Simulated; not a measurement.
# TeMoS (model structure): second-harmonic generation and kin

How strongly does TeMoS (model structure) double the frequency of light? The cell was made here by substitution or stacking, whether or not such a phase is known.

Method: DFT, PBE, plane-wave PAW, default files, scalar-relativistic, independent-particle optical response without local fields.

## (1) Set-up

The cell holds 3 atoms: 1 Te, 1 Mo and 1 S. Its edges and angles: a = 3.392 Å, b = 3.392 Å, c = 30.487 Å, α = 90.0°, β = 90.0°, γ = 120.0°. All Se replaced by Te in a single layer of MoSeS. Vacuum lies along c. The height across the vacuum is the one that the program set for its solve, not the one typed.

## (2) Relaxation

Spectra hang on bond lengths, so the cell is first brought to its minimum.

This step: DFT, PBE, plane-wave PAW, default files, scalar-relativistic, relaxation.

Input file input.yaml:

```yaml
crystal:
  lattice:
    - [3.39153674, 0.0, 0.0]
    - [-1.69576837, 2.93715698, 0.0]
    - [0.0, 0.0, 19.20653151]
  atoms:
    - { symbol: Te, position: [0.66666667, 0.33333333, 0.41295691] }
    - { symbol: Mo, position: [0.0, 0.0, 0.50465581] }
    - { symbol: S, position: [0.66666667, 0.33333333, 0.58704309] }
  periodic: [true, true, false]
kpoints:
  mp_grid: { grid: [9, 9, 1] }
scf:
  occupations: { method: fermi_dirac, width: 0.05 }
hamiltonian:
  xc: pbe
  pseudopotentials: { kind: paw }
output:
  forces: true
  stress: true
relax:
  f_tol: 0.02
  max_steps: 50
  cell: {}
```

The run is started by

```console
$ dft run input.yaml --threads 4 --pin off --max-ram 8192MiB --backend cpu --events-out ev --progress --plain --runs-dir out
```

Numbers of over 12 decimals in the logs are rounded to 6 here.

Output:

```text
[...]
F+E_penalty+E_count = -12839.56966986 eV   max|allowed force component| = 4.619e-4 eV/Å   (the final SCF, on the basis selected at the relaxed cell)
  cell:  # Å, volume = 299.3498 Å³
    - [3.367174, -9.016046817541278e-19, 0]
    - [-1.683587, 2.916058, 0]
    - [0, 0, 30.487183]
  atoms:
    - { symbol: Te, position: [0.666667, 0.333333, 0.258247] }
    - { symbol: Mo, position: [5.2103951021365715e-17, 2.4671622953265834e-17, 0.320693] }
    - { symbol: S, position: [0.666667, 0.333333, 0.368974] }
[key lines of the parts left out:]
SCF converged after 7 iterations
Free energy (F): -12839.569670 eV
Fermi energy:    -4.617436 eV
P = ½ c Tr σ = -0.0013 N/m
```

Run time: 8.3 s. Hardware: 4 threads of Intel Xeon 6975P-C (Granite Rapids), shared host; peak memory 0.66 GiB; 29 s of CPU time.

With the open boundary the program solves in a cell lengthened to 30.5 Å along the normal; volumes below are of that cell.

Relaxation path:

```csv
step,energy less that of the first step (eV),largest force component (eV/Å),volume (Å³)
1,0.0000,3.0417,303.70
2,0.0729,2.2557,301.87
3,-0.1860,0.2690,303.42
4,-0.1915,0.0819,299.04
5,-0.1918,0.0263,299.31
6,-0.1919,0.0005,299.35
7*,-0.1917,0.0005,299.35
```

Relaxation steps marked * repeat the geometry before them on a plane-wave basis chosen anew for their cell, so energy and pressure can jump there. Relaxation step 2 was tried and not accepted.

Forces are held to the 6 operations that the run works with; a distortion that breaks them can't arise in this run.

```csv
cell as run,before,after,change
a (Å),3.392,3.367,-0.7 %
b (Å),3.392,3.367,-0.7 %
```

The atoms that moved most (Å, along periodic axes as changes of fractional coordinates times the final cell, across vacuum about the mean position):

```csv
atom,dx,dy,dz,length
Mo2,0.000,0.000,0.084,0.084
Te1,0.000,0.000,-0.058,0.058
S3,0.000,0.000,-0.026,0.026
```

The relaxed structure:

```cif
data_structure
_symmetry_space_group_name_H-M 'P 1'
_symmetry_Int_Tables_number 1
_cell_length_a 3.3672
_cell_length_b 3.3672
_cell_length_c 30.4872
_cell_angle_alpha 90.000
_cell_angle_beta 90.000
_cell_angle_gamma 120.000
_cell_volume 299.35
loop_
_atom_site_label
_atom_site_type_symbol
_atom_site_fract_x
_atom_site_fract_y
_atom_site_fract_z
_atom_site_occupancy
Te1 Te 0.66667 0.33333 0.25825 1
Mo2 Mo 0.00000 0.00000 0.32069 1
S3 S 0.66667 0.33333 0.36897 1
```

The relaxation ends with a largest force component of 4.6e-4 eV/Å.

## (3) Ground state and bands

The self-consistent density comes first; it also tells whether there is a gap, which decides the occupations and the need for a Drude term.

This step: DFT, PBE, plane-wave PAW, default files, scalar-relativistic, ground state.

Input file input.yaml:

```yaml
crystal:
  lattice:
    - [3.367173944, 0.0, 0.0]
    - [-1.683586972, 2.9160581745, 0.0]
    - [0.0, 0.0, 30.4871834033]
  atoms:
    - { symbol: Te, position: [0.6666666667, 0.3333333333, 0.258246725] }
    - { symbol: Mo, position: [0.0, 0.0, 0.3206928729] }
    - { symbol: S, position: [0.6666666667, 0.3333333333, 0.3689741153] }
  periodic: [true, true, false]
kpoints:
  mp_grid: { grid: [9, 9, 1] }
  band_path:
    path:
      - [0.0, 0.0, 0.0]
      - [0.5, 0.0, 0.0]
      - [0.33333333, 0.33333333, 0.0]
      - [0.0, 0.0, 0.0]
    npoints: 20
scf:
  occupations: { method: fermi_dirac, width: 0.05 }
  n_extra_bands: 7
hamiltonian:
  xc: pbe
  pseudopotentials: { kind: paw }
output:
  forces: true
  stress: true
  populations: true
  write_bands: true
```

Output:

```text
[...]
Crystal: 3 atoms, lattice volume = 299.350 Å³
Basis set: ecut = 420 eV, 5897 PW (Γ), exchange–correlation on 48×48×432 points (8 copies of the dense FFT grid, shifted against one another)
Bands: 25, of which v1, the nominal top of the filled ones, is band 18 counted from 1 (17 counted from 0)
[...]
k-points: 12 of 81 (time reversal used)
[...]
SCF 1 converged in 9 iterations: F = -12839.569670 eV  dr2 = 8.87e-9
[...]
SCF converged after 9 iterations
Free energy (F): -12839.569670 eV
[...]
Fermi energy:    -4.617408 eV
[...]
```

The job ended after 3.7 s (4 threads; peak memory 0.75 GiB; 14 s of CPU time).

Read-outs, printed or worked out from the files:

```
free energy                  : -12839.5697 eV
Fermi energy                 : -4.617 eV
gap by band count            : 1.002 eV
electrons                    : 36
symmetry operations          : 6
gap on the path              : 1.002 eV
least direct gap on the path : 1.402 eV
```

There is a gap, 1.00 eV on the path.

## (4) Spectrum

With the density converged, the vertical transitions are summed over the zone.

This step: DFT, PBE, plane-wave PAW, default files, scalar-relativistic, independent-particle optical response without local fields.

input.yaml, the sections that differ from step 3:

```yaml
kpoints:
  mp_grid: { grid: [9, 9, 1] }
scf:
  occupations: { method: fixed }
output:
  optics:
    e_range: [0, 15]
    de: 0.05
    sigma: 0.05
    nscf_kmesh: { grid: [18, 18, 1] }
    bands: { spectra_wanted_up_to: 15 }
# crystal, hamiltonian: as in step 3
```

Output:

```text
[...]
Crystal: 3 atoms, lattice volume = 299.350 Å³
Basis set: ecut = 420 eV, 5897 PW (Γ)
Bands: 22, of which v1, the nominal top of the filled ones, is band 18 counted from 1 (17 counted from 0)
Symmetry: 6 space group operations
[...]
k-points: 12 of 81 (time reversal used)
[...]
SCF iter   1: F=—  HF=-12839.563524 eV  |F-HF|=—  |Δ(HF+E_count)|=         —  Δρ=2.59e-3  dr2=2.50e-2  ethr=1.77e-3  ⟨swp⟩=8.0  Hψ=1506  notcnv=0  defer=22
[...]
SCF iter  11: F=-12839.569688 eV  HF=-12839.569688 eV  |F-HF|=2.18e-11  |Δ(HF+E_count)|=  1.82e-11  Δρ=3.40e-8  dr2=4.82e-12  ethr=1.00e-12  ⟨swp⟩=11.0  Hψ=1791  notcnv=0
SCF 1 converged in 11 iterations: F = -12839.569688 eV  dr2 = 4.82e-12
[...]
NSCF: frozen V_eff on 37 k-points
[...]
output.optics: what the bands over the 74 summed would add to eps1, eps2 and the energy-loss function is held between a lower and an upper bound (7 Lanczos steps). eps1, eps2 and their loss function (loss_summed_bands) are given on every row as the summed bands alone make them. Along an axis, on a row where the two bounds hold the loss function to about 1 % of the greater of itself and 0.5 % of |1/eps|, its cell (loss_completed) is given, with the completed eps1 and eps2 that it is formed of (a cell that is left empty reads nan in the table and null in the record). The two bounds hold it so along every axis on all 301 rows up to 15.000 eV. [rest of the remark cut]
SCF converged after 11 iterations
Free energy (F): -12839.569688 eV
[...]
Internal energy: -12839.569688 eV  (E = F + TS)
E sigma→0 (E₀):  -12839.569688 eV
Fermi energy:    -5.112418 eV
[...]
--- Band table (eV; the first three rows and the last of 12) ---
  k-point 0: bands = [... 14 lower, -7.6490, -6.1724, -6.1724, -5.1124, -2.6683, -2.6683, -1.6364, -1.6364]
  k-point 1: bands = [... 14 lower, -7.5298, -6.4113, -6.3070, -5.1929, -2.8786, -2.6041, -2.5693, -1.8290]
  k-point 2: bands = [... 14 lower, -7.8118, -6.8853, -6.3860, -5.6424, -3.6996, -2.9351, -2.6837, -1.7610]
  k-point 11: bands = [... 14 lower, -8.5993, -8.2784, -7.2281, -5.5126, -4.1105, -3.0361, -2.3802, -1.0900]
```

It took 30 s on 4 threads; peak memory 1.4 GiB.

Reading the cycles: dr2 is the Hartree energy of the density residual (eV), the measure of convergence; HF is the Harris–Foulkes estimate of the energy, which meets the free energy F at convergence.

Numbers from this step:

```
static polarisability along x                         : 9.708 Å
onset (0.5 % absorbance, or the direct gap if higher) : 1.402 eV
strongest absorbance peak                             : 3.454 eV
peak absorbance                                       : 26.07 %
least direct gap on the mesh                          : 1.402 eV
bands summed                                          : 74
spectra valid up to                                   : 21.73 eV
program's estimate of the k-sum error in Im epsilon   : 0.14 %
electrons in the f-sum                                : 23.73
```

The absorbance of the free sheet, E ∥ x or y has structure finer than the step of the table below, so its rows give means over 0.5 eV, whole bins alone (the curve runs from 0 to 15 eV). Peaks (eV: height): 1.90: 16.9, 2.70: 23.8, 3.15: 24.5, 3.45: 26.1, 4.15: 20.0, 5.30: 18.8, 8.85: 14.8.

The absorbance of the free sheet, E ∥ x or y by photon energy; means over each step:

```csv
photon energy (eV),"absorbance of the free sheet, E ∥ x or y (%)"
1.0,0
1.5,4.97
2.0,10.1
2.5,17.8
3.0,19.4
3.5,20.2
4.0,15.0
4.5,13.7
5.0,13.7
5.5,15.4
6.0,11.7
6.5,6.99
7.0,8.14
7.5,8.47
8.0,8.03
8.5,10.3
9.0,13.9
9.5,12.9
10.0,11.4
10.5,11.6
11.0,10.5
11.5,10.2
12.0,9.72
12.5,7.90
13.0,8.13
13.5,7.69
14.0,7.13
14.5,6.30
```

## (5) Second-order susceptibility

Perturbation theory gives the static χ(2) as a third derivative of the energy, with local fields and without empty bands; it vanishes with a centre of inversion.

This step: DFT, PBE, plane-wave PAW, default files, scalar-relativistic, static second-order response by perturbation theory.

input.yaml: that of step 4 with these lines changed.

```diff
@@ -17,8 +17,3 @@
   pseudopotentials: { kind: paw }
-output:
-  optics:
-    e_range: [0, 15]
-    de: 0.05
-    sigma: 0.05
-    nscf_kmesh: { grid: [18, 18, 1] }
-    bands: { spectra_wanted_up_to: 15 }
+dielectric:
+  raman: true
```

Output:

```text
[...]
Crystal: 3 atoms, lattice volume = 299.350 Å³
Basis set: ecut = 420 eV, 5897 PW (Γ), exchange–correlation on 48×48×432 points (8 copies of the dense FFT grid, shifted against one another)
Bands: 22, of which v1, the nominal top of the filled ones, is band 18 counted from 1 (17 counted from 0)
[...]
k-points: 25 of 81 (irreducible under 2 space group operations, time reversal used)
[...]
SCF 1 converged in 11 iterations: F = -12839.569670 eV  dr2 = 8.94e-12
[...]
DFPT response loops at Γ: preconditioner auto → none (the input reference at scf.mixing.eps_inf says where Resta's filter doesn't serve); β = 0.50; Broyden in place of MSR1
[...]
Bands: 19, of which v1, the nominal top of the filled ones, is band 18 counted from 1 (17 counted from 0)
k-points: 171
[...]
SCF 1 converged in 7 iterations: F = -12839.560486 eV  dr2 = 2.84e-11
[...]
SCF converged after 11 iterations
Free energy (F): -12839.569670 eV
[...]
Fermi energy:    -5.112519 eV
[...]
ε∞ (high-frequency dielectric tensor):
[...]
α∞ (the layer's polarisability for a field applied outside it; Å, Gaussian; ε∞ is over the cell's 30.487 Å):
[...]
solved inside a basis spanned on kpoints, on 18×18×2 k-points transformed towards the longest dipole: ε∞ is read to err by 1.6e-2, Z* by 1.8e-2 e (field_mesh: kpoints solves on kpoints); Z* is corrected for what the basis lacks
[...]
```

Wall time 5.9 min (4 threads); peak memory 3 GiB; 21 min of CPU time.

This step gave:

| Property | Result |
| --- | --- |
| largest chi(2) component at low energy | 48.00 nm pm/V |

Static second-order susceptibility; symmetry ties some of these components together, cell value times cell height. Chi2, by row:

```csv
component,χ(2) (nm·pm/V)
xxy,48
xxz,7.61
yyy,-48
yyz,7.61
zzz,0.24
```

## (6) Outcome

```yaml
gap_on_the_path: 1.00 eV
least_direct_gap_on_the_path: 1.40 eV
static_polarisability_along_x: 9.71 Å
onset_0p5_absorbance_or_the_direct_gap_if_higher: 1.40 eV
strongest_absorbance_peak: 3.45 eV
peak_absorbance: 26.1 %
largest_chi_2_component_at_low_energy_second_order_susceptibility: 48.0 nm pm/V
```

What this shows: The largest component at low energy is 48.0 nm pm/V. In the base spectrum excitons and phonon-assisted transitions are missing, and so are local fields; PBE gaps are as a rule too small, which pulls the onset down and the polarisability up. In the base run ε includes the program's bounded estimate of what the bands above those summed add. Spin-orbit coupling is left out although heavy atoms are present. In the base run the cell is 30.5 Å high, and the in-plane polarisability is (ε − 1) times that height over 4π; a run in another cell uses its own height.

[Logs are printed without paths, hosts, clocks, repeated set-up lines and the standing remarks that a program may print on its own settings, such as how far it seeks lower states.]

[Hosts, paths, dates, database ids (printed as entryN), source tags and the programs' standing remarks are cut or masked in the printed files.]
